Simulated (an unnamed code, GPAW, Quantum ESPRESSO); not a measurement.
# Monolayer T-GeI2: surface electronic structure

Aim: the bands that angle-resolved photoemission would see on monolayer T-GeI2, and the vacuum level. Spin–orbit coupling is left out of the bands unless a step names it.

Main program and level: unnamed code, Quantum ESPRESSO 7.5 and GPAW 26.7.0; DFT, LDA, plane-wave PAW, default files, scalar-relativistic, in the first sound run; inputs show where later runs differ.

The database entry behind the starting cell has ideal inner coordinates that were not refined, so it need not match the best structure at ambient conditions.

## 1. Starting point

Symmetry: P-3m1, No. 164, trigonal system. The conventional cell has a = 4.130 Å, b = 4.130 Å, c = 6.790 Å, α = 90.00°, β = 90.00°, γ = 120.00°. Nearest to I lie 3 Ge at 2.93 Å. Nearest to Ge lie 6 I at 2.93 Å. Farther neighbours and most contacts between anions are not listed.

## 2. The crystal that the slab is cut from

The crystal itself, as given and without relaxation, is the reference for what the surface changes.

Input file input.yaml:

```yaml
crystal:
  lattice:
    - [4.13, 0.0, 0.0]
    - [-2.065, 3.5766849176, 0.0]
    - [0.0, 0.0, 6.79]
  atoms:
    - { symbol: I, position: [0.6666666667, 0.3333333333, 0.75] }
    - { symbol: I, position: [0.3333333333, 0.6666666667, 0.25] }
    - { symbol: Ge, position: [0.0, 0.0, 0.0] }
kpoints:
  mp_grid: { grid: [12, 12, 4] }
scf:
  occupations: { method: fermi_dirac, width: 0.02 }
  n_extra_bands: 12
hamiltonian:
  xc: lda
  pseudopotentials: { kind: paw }
output:
  forces: true
  stress: true
  efg: { contact_densities: true }
  dos:
    projected: true
    de: 0.05
    e_range: [-30, 12]
    nscf_kmesh: { grid: [12, 12, 6] }
```

Started as:

```bash
> dft run input.yaml --threads 8 --pin off --max-ram 14336MiB --backend cpu --events-out ev --progress --plain --runs-dir out
```

Numbers of over 12 decimals in the logs are rounded to 6 here.

What it wrote:

```text
scf.n_extra_bands = 12 over 24 filled bands (N_el = 48.0): the run solves 36 bands
I: output.efg is read without spin–orbit coupling, which moves field gradients at and beside such atoms by some per cent and up to a factor of two; PAW files take it under magnetization.noncollinear and magnetization.spin_orbit
Engine: dft, aarch64-unknown-linux-gnu
Pseudopotentials: kind: paw
Pseudopotential: I, paw, valence charge 17, recommended cutoff 420 eV (normal), I.paw
Pseudopotential: Ge, paw, valence charge 14, recommended cutoff 420 eV (normal), Ge.paw
Functional definition: SPW92
  exchange = slater_x
  correlation = pw_c
Crystal: 3 atoms, lattice volume = 100.300 Å³
Basis set: ecut = 420 eV, 1967 PW (Γ)
Bands: 36, of which v1, the nominal top of the filled ones, is band 24 counted from 1 (23 counted from 0)
Symmetry: 12 space group operations
Space group: P-3m1 (ITA 164), of the structure as read, at distance tolerance 4.6e-5 Å
k-points: 69 of 576
Non-local potential: I, projectors of the file, l = 0: 2, l = 1: 2, l = 2: 2, l = 3: 2
Non-local potential: Ge, projectors of the file, l = 0: 2, l = 1: 2, l = 2: 3, l = 3: 1
PAW form: soft (Blöchl's): semilocal exchange-correlation on the pseudo side does not see the compensation charge
PAW frozen core: I, regenerated for the run's functional, and the local potential with it (the file was generated under x = pbe(κ = 0.804, μ = 0.219515), c = pbe(β = 0.066725))
PAW frozen core: Ge, regenerated for the run's functional, and the local potential with it (the file was generated under x = pbe(κ = 0.804, μ = 0.219515), c = pbe(β = 0.066725))
PAW one-centre angular grid: I, 590 points (default); XC on 64 Gauss nodes
PAW one-centre angular grid: Ge, 590 points (default); XC on 64 Gauss nodes
Initial density: superposition of atomic densities (neutral atoms: chi_scale 0, normalization atom), corrected by the library's trained network
Initial wavefunctions: pseudopotential atomic-orbital guess
Functional: x = slater, c = lda
SCF iter   1: F=—  HF=-18928.394408 eV  |F-HF|=—  |Δ(HF+E_count)|=         —  Δρ=3.91e-3  dr2=7.82e-3  ethr=1.77e-3  ⟨swp⟩=7.8  Hψ=13162  notcnv=0  defer=33
preconditioner: auto → Resta (q_TF=auto, 2.413 Å⁻¹)  ε∞=2.5  [insulator: Δε(μ)=1.735 eV  Ē_g=12.700 eV  σ=0.020 eV  W_gap=1.00  n_scr=22 (ndim 8)  ℏωp=15.7 eV  f_vac=0.078  D(μ)=0.00/eV (n_scr^D=0)  ε∞_Penn≈2.5]
SCF iter   2: F=—  HF=-18928.390875 eV  |F-HF|=—  |Δ(HF+E_count)|=   3.53e-3  Δρ=2.07e-3  dr2=1.93e-3  ethr=1.63e-5  ⟨swp⟩=2.3  Hψ=4168  notcnv=0  defer=410
SCF iter   3: F=—  HF=-18928.390534 eV  |F-HF|=—  |Δ(HF+E_count)|=   3.40e-4  Δρ=3.43e-4  dr2=1.17e-4  ethr=4.02e-6  ⟨swp⟩=2.0  Hψ=4019  notcnv=0  defer=410
SCF iter   4: F=—  HF=-18928.390468 eV  |F-HF|=—  |Δ(HF+E_count)|=   6.69e-5  Δρ=9.73e-5  dr2=9.67e-6  ethr=2.45e-7  ⟨swp⟩=2.0  Hψ=3712  notcnv=0  defer=410
SCF iter   5: F=—  HF=-18928.390467 eV  |F-HF|=—  |Δ(HF+E_count)|=   6.17e-7  Δρ=3.27e-5  dr2=1.20e-6  ethr=2.02e-8  ⟨swp⟩=2.3  Hψ=2623  notcnv=0  defer=410
SCF iter   6: F=—  HF=-18928.390467 eV  |F-HF|=—  |Δ(HF+E_count)|=   4.29e-7  Δρ=1.38e-5  dr2=1.65e-7  ethr=2.51e-9  ⟨swp⟩=2.0  Hψ=3022  notcnv=0  defer=410
SCF iter   7: F=-18928.390467 eV  HF=-18928.390467 eV  |F-HF|=3.43e-8  |Δ(HF+E_count)|=   8.94e-8  Δρ=5.88e-6  dr2=4.36e-8  ethr=2.08e-10  ⟨swp⟩=10.3  Hψ=12505  notcnv=0
SCF 1 converged in 7 iterations: F = -18928.390467 eV  dr2 = 4.36e-8
  greatest PAW one-centre occupation: 1.000 electrons in one spin orbital (limit 2), on the I atom at site 1 (counted from 0), in its partial waves of l = 2
NSCF: frozen V_eff on 100 k-points
SCF converged after 7 iterations
Free energy (F): -18928.390467 eV
Harris-Foulkes:  -18928.390467 eV  (|F-HF|=3.43e-8)
Internal energy: -18928.390467 eV  (E = F + TS)
E sigma→0 (E₀):  -18928.390467 eV
Fermi energy:    7.276151 eV
--- Per-component energies (eV) ---
  E_band       = -920.283926
  E_kinetic    = 490.239027
  E_local      = -6655.196979  (includes V_loc(G=0)·N_el)
  E_nonlocal   = 243.187538
  E_hartree    = 3232.788252
  E_xc         = -330.354552
  E_vxc        = -322.862763  (∫ρ·V_xc dr)
  E_paw        = -11252.984832  (= ΣΔE_a)
  E_vpaw       = -1141.241268  (= ΣTr[D̂ρ^β])
  E_aug_tail   = 0.000434  (compensation charges beyond the density's cutoff)
  E_ewald      = -4659.540111
  E_core_change = 3.470756  (= ΣΔE_core)
  E_smearing   = -0.000000  (= −TS)
  E_closure    = -0.000000  (closes the sum)
  Σ components = -18928.390467   (vs F -18928.390467, Δ=0.00e0)
--- Forces (eV/Å), atoms counted from 1 ---
  atom   1  I     -0.00000000     0.00000000    -0.21579921
  atom   2  I      0.00000000    -0.00000000     0.21579921
  atom   3  Ge     0.00000000     0.00000000     0.00000000
  max |Σ_I F_I| component: 6.57e-32 eV/Å
--- Stress (GPa, compression-positive) ---
        0.638669      -0.000000      -0.000000
        0.000000       0.638669      -0.000000
       -0.000000       0.000000       0.556829
  P = ⅓ Tr σ = 0.6114 GPa (6.114 kbar)
--- PAW observables at the nuclei: V_zz in 10²¹ V/m², potentials from the cell's mean, atoms counted from 1 ---
  atom   1  I  V_zz =    +0.689181   η = 0.0000   by run symmetry: allowed
            electrostatic potential = -8887.709766 V   contact ρ = 1597669.421690 e/Å³
  atom   2  I  V_zz =    +0.689181   η = 0.0000   by run symmetry: allowed
            electrostatic potential = -8887.709766 V   contact ρ = 1597669.421690 e/Å³
  atom   3  Ge V_zz =    +0.381098   η = 0.0000   by run symmetry: allowed
            electrostatic potential = -4320.138896 V   contact ρ = 209277.586066 e/Å³
--- Band table (eV; the first three rows and the last of 69) ---
  k-point 0: bands = [... 20 lower, 5.0625, 5.1533, 5.1533, 5.1777, 8.3753, 8.9855, 8.9855, 12.6195, ... 8 higher]
  k-point 1: bands = [... 20 lower, 4.9403, 5.2304, 5.2304, 5.9526, 8.2539, 8.8946, 8.8946, 12.8464, ... 8 higher]
  k-point 2: bands = [... 20 lower, 4.9064, 5.2880, 5.2880, 6.2871, 8.1303, 8.8067, 8.8067, 12.5770, ... 8 higher]
  k-point 68: bands = [... 20 lower, 2.5570, 4.9917, 4.9917, 6.1952, 9.2818, 9.2818, 9.9933, 13.3464, ... 8 higher]
```

The job ended after 3.9 s (8 threads of Arm Neoverse V2, shared host; peak memory 0.63 GiB).

In the SCF lines HF is the Harris–Foulkes energy and dr2 the Hartree energy of the density residual, in eV; the loop may stop once dr2 is under the threshold and the program's other checks hold. Hψ counts applications of the Hamiltonian.

This step gave:

```
free energy                                    : -18928.3905 eV
Fermi energy                                   : 7.276 eV
symmetry operations                            : 12
pressure                                       : 0.6114 GPa
gap on the k-mesh                              : 1.753 eV
zero of energy                                 : valence-band maximum
share of occupied states in no projected shell : 0.0037 of the occupied states in the window
```

The spectra weight each projected shell by its atomic cross section (Dirac–Hartree–Slater) and angular factor, for linear light with the analyser at 0° from the polarisation. Broadening, on top of any smearing of the DOS itself: a Gaussian of 0.2 eV and a Lorentzian of 0.2 eV plus 0 times the binding energy (full widths), Fermi edge at 300 K. Curves are cut 10 eV under the photon energy, above any shell that the free atom's threshold puts out of reach, or at the lower edge of the window: 11.2 eV at 21.2 eV, 25.9 eV at 40.8 eV, 25.9 eV at 1486.7 eV, 25.9 eV at 2150 eV and 25.9 eV at 5414.7 eV. Dipole terms alone, which is rough above 3 keV; no background, satellites or final-state effects.

How the area divides among the shells (%):

| shell | 21.2 eV | 40.8 eV | 1486.7 eV | 2150 eV | 5414.7 eV |
| --- | --- | --- | --- | --- | --- |
| I 5s | 0.0 | 5.7 | 14.2 | 19.7 | 34.6 |
| I 5p | 93.9 | 51.3 | 26.8 | 35.3 | 43.8 |
| Ge 4s | 0.0 | 5.1 | 5.7 | 7.6 | 11.3 |
| Ge 4p | 6.0 | 2.9 | 2.4 | 2.5 | 1.8 |
| Ge 3d | 0.0 | 35.0 | 51.0 | 34.9 | 8.6 |

## 3. Relaxing the atoms

System of this step: GeI2. The cell holds 3 atoms: 2 I and 1 Ge. Its edges and angles: a = 4.130 Å, b = 4.130 Å, c = 18.395 Å, α = 90.0°, β = 90.0°, γ = 120.0°. It derives from GeI2. How the cell was made: sheets cut from a layered crystal; 1 sheet. Regions: L1, 1 atom (1 I); L2, 1 atom (1 Ge); L3, 1 atom (1 I). Vacuum lies along c.

Levels and vacuum steps follow bond lengths, so the atoms are relaxed first. A dispersion term is on. Its parameters are those fitted for PBE, a rough choice beside LDA, which binds strongly by itself.

Input file input.yaml:

```yaml
crystal:
  lattice:
    - [4.13, 0.0, 0.0]
    - [-2.065, 3.576684918, 0.0]
    - [0.0, 0.0, 18.395]
  atoms:
    - { symbol: I, position: [0.333333333, 0.666666667, 0.592280511] }
    - { symbol: Ge, position: [0.0, 0.0, 0.5] }
    - { symbol: I, position: [0.666666667, 0.333333333, 0.407719489] }
kpoints:
  mp_grid: { grid: [6, 6, 1] }
scf:
  occupations: { method: fermi_dirac, width: 0.02 }
  n_extra_bands: 8
hamiltonian:
  xc: lda
  pseudopotentials: { kind: paw }
  dispersion: d3bj
output:
  forces: true
  write_potential: true
  volumetric_format: []
relax:
  f_tol: 0.03
  max_steps: 45
  cell: { fix: [c, alpha, beta] }
```

What it wrote:

```text
Warning: the engine holds no damping parameters fitted to this dispersion correction and functional, so the run takes those fitted to pbe (hamiltonian.dispersion, under Limitations)
[...]
Crystal: 3 atoms, lattice volume = 271.726 Å³
Basis set: ecut = 420 eV, 5257 PW (Γ)
Bands: 32, of which v1, the nominal top of the filled ones, is band 24 counted from 1 (23 counted from 0)
Symmetry: 12 space group operations
[...]
k-points: 7 of 36
[...]
SCF iter   1: F=—  HF=-18928.977449 eV  |F-HF|=—  |Δ(HF+E_count)|=         —  Δρ=2.60e-3  dr2=1.85e-2  ethr=1.77e-3  ⟨swp⟩=10.7  Hψ=1287  notcnv=0
[...]
SCF iter   7: F=-18928.972121 eV  HF=-18928.972121 eV  |F-HF|=2.17e-8  |Δ(HF+E_count)|=   1.07e-6  Δρ=1.52e-6  dr2=1.39e-8  ethr=2.08e-10  ⟨swp⟩=9.9  Hψ=1345  notcnv=0
SCF 1 converged in 7 iterations: F = -18928.972121 eV  dr2 = 1.39e-8
[...]
relax step   1: F+E_penalty+E_count = -18928.97212092 eV  Δ(F+E_penalty+E_count) = +0.000e0 eV  max|allowed force component| = 6.999e-2 eV/Å  Δτ_max = 0.0000 Å  P = -0.113 GPa  Ω = 271.726 Å³  fix = [c, alpha, beta]  reactions: c +0.135 GPa  (7 SCF iters, dr2 threshold 1.00e-7 eV, accepted)
Crystal: 3 atoms, lattice volume = 265.832 Å³
Basis set: ecut = 420 eV, 5161 PW (Γ)
[...]
iter 1 solved again at ethr=3.39e-6 eV; its pass at ethr=3.10e-3 eV (dr2=1.63e-3 eV) is discarded
[...]
SCF iter   5: F=-18928.980506 eV  HF=-18928.980506 eV  |F-HF|=6.04e-8  |Δ(HF+E_count)|=   6.68e-7  Δρ=8.30e-6  dr2=1.51e-7  ethr=6.25e-10  ⟨swp⟩=10.0  Hψ=1459  notcnv=0
SCF 2 converged in 5 iterations: F = -18928.980506 eV  dr2 = 1.51e-7
relax step   2: F+E_penalty+E_count = -18928.98050650 eV  Δ(F+E_penalty+E_count) = -8.386e-3 eV  max|allowed force component| = 6.866e-2 eV/Å  Δτ_max = 0.0499 Å  P = -0.175 GPa  Ω = 265.832 Å³  energy of the carried Pulay correction = +4.160e-4 eV  fix = [c, alpha, beta]  reactions: c -0.150 GPa  (5 SCF iters, dr2 threshold 3.00e-7 eV, accepted)
Crystal: 3 atoms, lattice volume = 264.156 Å³
[...]
SCF iter   4: F=-18928.982205 eV  HF=-18928.982205 eV  |F-HF|=2.21e-8  |Δ(HF+E_count)|=   8.95e-7  Δρ=7.11e-6  dr2=1.56e-7  ethr=6.14e-10  ⟨swp⟩=8.0  Hψ=1466  notcnv=0
SCF 3 converged in 4 iterations: F = -18928.982205 eV  dr2 = 1.56e-7
relax step   3: F+E_penalty+E_count = -18928.98220535 eV  Δ(F+E_penalty+E_count) = -1.699e-3 eV  max|allowed force component| = 2.917e-2 eV/Å  Δτ_max = 0.0020 Å  P = -0.073 GPa  Ω = 264.156 Å³  energy of the carried Pulay correction = +5.359e-4 eV  fix = [c, alpha, beta]  reactions: c -0.068 GPa  (4 SCF iters, dr2 threshold 2.95e-7 eV, accepted)
[...]
relax step   4: F+E_penalty+E_count = -18928.98259314 eV  Δ(F+E_penalty+E_count) = -3.878e-4 eV  max|allowed force component| = 6.863e-4 eV/Å  Δτ_max = 0.0021 Å  P = -0.000 GPa  Ω = 263.079 Å³  energy of the carried Pulay correction = +6.134e-4 eV  fix = [c, alpha, beta]  reactions: c -0.005 GPa  (5 SCF iters, dr2 threshold 1.45e-8 eV, accepted)
[...]
SCF iter   1: F=—  HF=-18928.981945 eV  |F-HF|=—  |Δ(HF+E_count)|=         —  Δρ=1.93e-5  dr2=1.73e-7  ethr=2.15e-6  ⟨swp⟩=3.7  Hψ=1786  notcnv=0
eigensolver tolerance schedule: the retry pair's looser diagonalisation over-reported the residual by 5941.15 of it (diagonalisation noise at an unbounded share of the residual, at the tolerance the schedule requests for it); recorded, not acted on — ethr = c·dr2/N_el stays at c = 1.0e-1
[...]
SCF iter   2: F=—  HF=-18928.981925 eV  |F-HF|=—  |Δ(HF+E_count)|=   1.96e-5  Δρ=1.05e-5  dr2=7.29e-8  ethr=3.61e-10  ⟨swp⟩=3.6  Hψ=495  notcnv=0
[...]
SCF iter   6: F=-18928.981925 eV  HF=-18928.981925 eV  |F-HF|=3.64e-12  |Δ(HF+E_count)|=  4.73e-11  Δρ=5.23e-8  dr2=7.31e-12  ethr=1.00e-12  ⟨swp⟩=8.9  Hψ=1108  notcnv=0
SCF 5 converged in 6 iterations: F = -18928.981925 eV  dr2 = 7.31e-12
relax step   5: F+E_penalty+E_count = -18928.98192523 eV  Δ(F+E_penalty+E_count) = +6.679e-4 eV  max|allowed force component| = 7.032e-4 eV/Å  Δτ_max = 0.0000 Å  P = +0.000 GPa  Ω = 263.079 Å³  fix = [c, alpha, beta]  reactions: c -0.004 GPa  stress off target by 2.56e-3 GPa on what of the cell is left free  SCF on the basis re-selected at this cell (its energy is not comparable with the rows above)  (6 SCF iters)
basis re-selected at this cell: Δ(F+E_penalty+E_count) = +6.679e-4 eV, ΔP = +0.001 GPa vs the last step (what re-selecting the basis moved, of the pressure what is left beyond the Pulay correction that the steps carried, after the strain that the cell walked since its last selection, with what the two solves' SCF thresholds leave and, on support functions, any second-order correction that the steps lacked; it is no m [...]
WARN: The output density's exchange-correlation potential varies sharply where the density is thin. Do not read a vacuum level from v_tot or v_xc, or from such a field of the output density. On a cell that repeats whose density bears no net charge and no dipole along the vacuum's axis use v_es (v_loc + v_h of the components); under efield.dipole_correction with no amplitude use v_es + v_field, which holds any externa [...]
SCF converged after 6 iterations
Free energy (F): -18928.981925 eV
[...]
Internal energy: -18928.981925 eV  (E = F + TS)
E sigma→0 (E₀):  -18928.981925 eV
Fermi energy:    -0.048000 eV
[...]
--- Forces (eV/Å), atoms counted from 1 ---
  atom   1  I     -0.00000000    -0.00000000     0.00070325
  atom   2  Ge     0.00000000    -0.00000000     0.00000000
  atom   3  I     -0.00000000     0.00000000    -0.00070325
  max |Σ_I F_I| component: 6.94e-18 eV/Å
--- Stress (GPa, compression-positive) ---
        0.002557       0.000000      -0.000000
        0.000000       0.002557      -0.000000
       -0.000000      -0.000000      -0.003983
  P = ⅓ Tr σ = 0.0004 GPa (0.004 kbar)
--- Band table (eV; the first three rows and the last of 7) ---
  k-point 0: bands = [... 20 lower, -2.3247, -2.0541, -2.0541, -1.6773, 0.9784, 1.5659, 1.5659, 3.8953, ... 4 higher]
  k-point 1: bands = [... 20 lower, -2.9572, -2.8736, -2.0195, -1.1104, 1.3353, 1.9196, 2.1978, 4.2500, ... 4 higher]
  k-point 2: bands = [... 20 lower, -3.4992, -2.8710, -2.2581, -1.9206, 1.6904, 2.3314, 2.4604, 3.8959, ... 4 higher]
  k-point 6: bands = [... 20 lower, -4.8044, -2.9531, -2.9531, -1.6484, 2.2978, 2.2978, 2.9450, 5.9553, ... 4 higher]
--- Relaxed structure (4 steps of the walk, 4 accepted, 1 SCFs on fresh bases) ---
  F+E_penalty+E_count = -18928.98192523 eV   max|allowed force component| = 7.032e-4 eV/Å   (the final SCF, on the basis selected at the relaxed cell)
  cell:  # Å, volume = 263.0792 Å³
    - [4.063760, 0.0, 0]
    - [-2.031880, 3.519320, 0]
    - [0, 0, 18.395]
  atoms:
    - { symbol: I, position: [0.333333, 0.666667, 0.594769] }
    - { symbol: Ge, position: [0, 0, 0.5] }
    - { symbol: I, position: [0.666667, 0.333333, 0.405231] }
```

The job ended after 2.1 s (8 threads; peak memory 0.62 GiB).

Relaxation path:

| step | energy less that of the first step (eV) | largest force component (eV/Å) | pressure (GPa) | volume (Å³) |
| --- | --- | --- | --- | --- |
| 1 | 0.0000 | 0.0700 | -0.11 | 271.73 |
| 2 | -0.0084 | 0.0687 | -0.17 | 265.83 |
| 3 | -0.0101 | 0.0292 | -0.07 | 264.16 |
| 4 | -0.0105 | 0.0007 | 0.00 | 263.08 |
| 5* | -0.0098 | 0.0007 | 0.00 | 263.08 |

Relaxation steps marked * repeat the geometry before them on a plane-wave basis chosen anew for their cell, so energy and pressure can jump there.

Forces are held to the 12 operations that the run works with; a distortion that breaks them can't arise in this run.

| cell as run | before | after | change |
| --- | --- | --- | --- |
| a (Å) | 4.130 | 4.064 | -1.6 % |
| b (Å) | 4.130 | 4.064 | -1.6 % |

The atoms that moved most (Å, along periodic axes as changes of fractional coordinates times the final cell, across vacuum about the mean position):

| atom | dx | dy | dz | length |
| --- | --- | --- | --- | --- |
| I1 | 0.000 | 0.000 | 0.046 | 0.046 |
| I3 | 0.000 | 0.000 | -0.046 | 0.046 |

Final coordinates:

```cif
data_structure
_symmetry_space_group_name_H-M 'P 1'
_symmetry_Int_Tables_number 1
_cell_length_a 4.0638
_cell_length_b 4.0638
_cell_length_c 18.3950
_cell_angle_alpha 90.000
_cell_angle_beta 90.000
_cell_angle_gamma 120.000
_cell_volume 263.08
loop_
_atom_site_label
_atom_site_type_symbol
_atom_site_fract_x
_atom_site_fract_y
_atom_site_fract_z
_atom_site_occupancy
I1 I 0.33333 0.66667 0.59477 1
Ge2 Ge 0.00000 0.00000 0.50000 1
I3 I 0.66667 0.33333 0.40523 1
```

Numbers from this step:

| Property | Result |
| --- | --- |
| free energy | -18928.9819 eV |
| Fermi energy | -0.04800 eV |
| pressure | 3.77e-4 GPa |
| gap on the k-mesh | 2.089 eV |
| ionisation potential, upper face | 5.708 eV |
| upper vacuum level less the lowest empty level (Kohn–Sham affinity) | 3.619 eV |
| ionisation potential, lower face | 5.708 eV |

The relaxation ends with a largest force component of 7.0e-4 eV/Å.

(Continued in part 2 of 6.)

[Logs are printed without paths, hosts, clocks, repeated set-up lines and the standing remarks that a program may print on its own settings, such as how far it seeks lower states.]

[Hosts, paths, dates, database ids (printed as entryN), source tags and the programs' standing remarks are cut or masked in the printed files.]

[Maps of the electrostatic potential energy from the unnamed code leave out the sawtooth potential of an applied field or a dipole correction, so their vacuum need not be flat; work functions include it.]
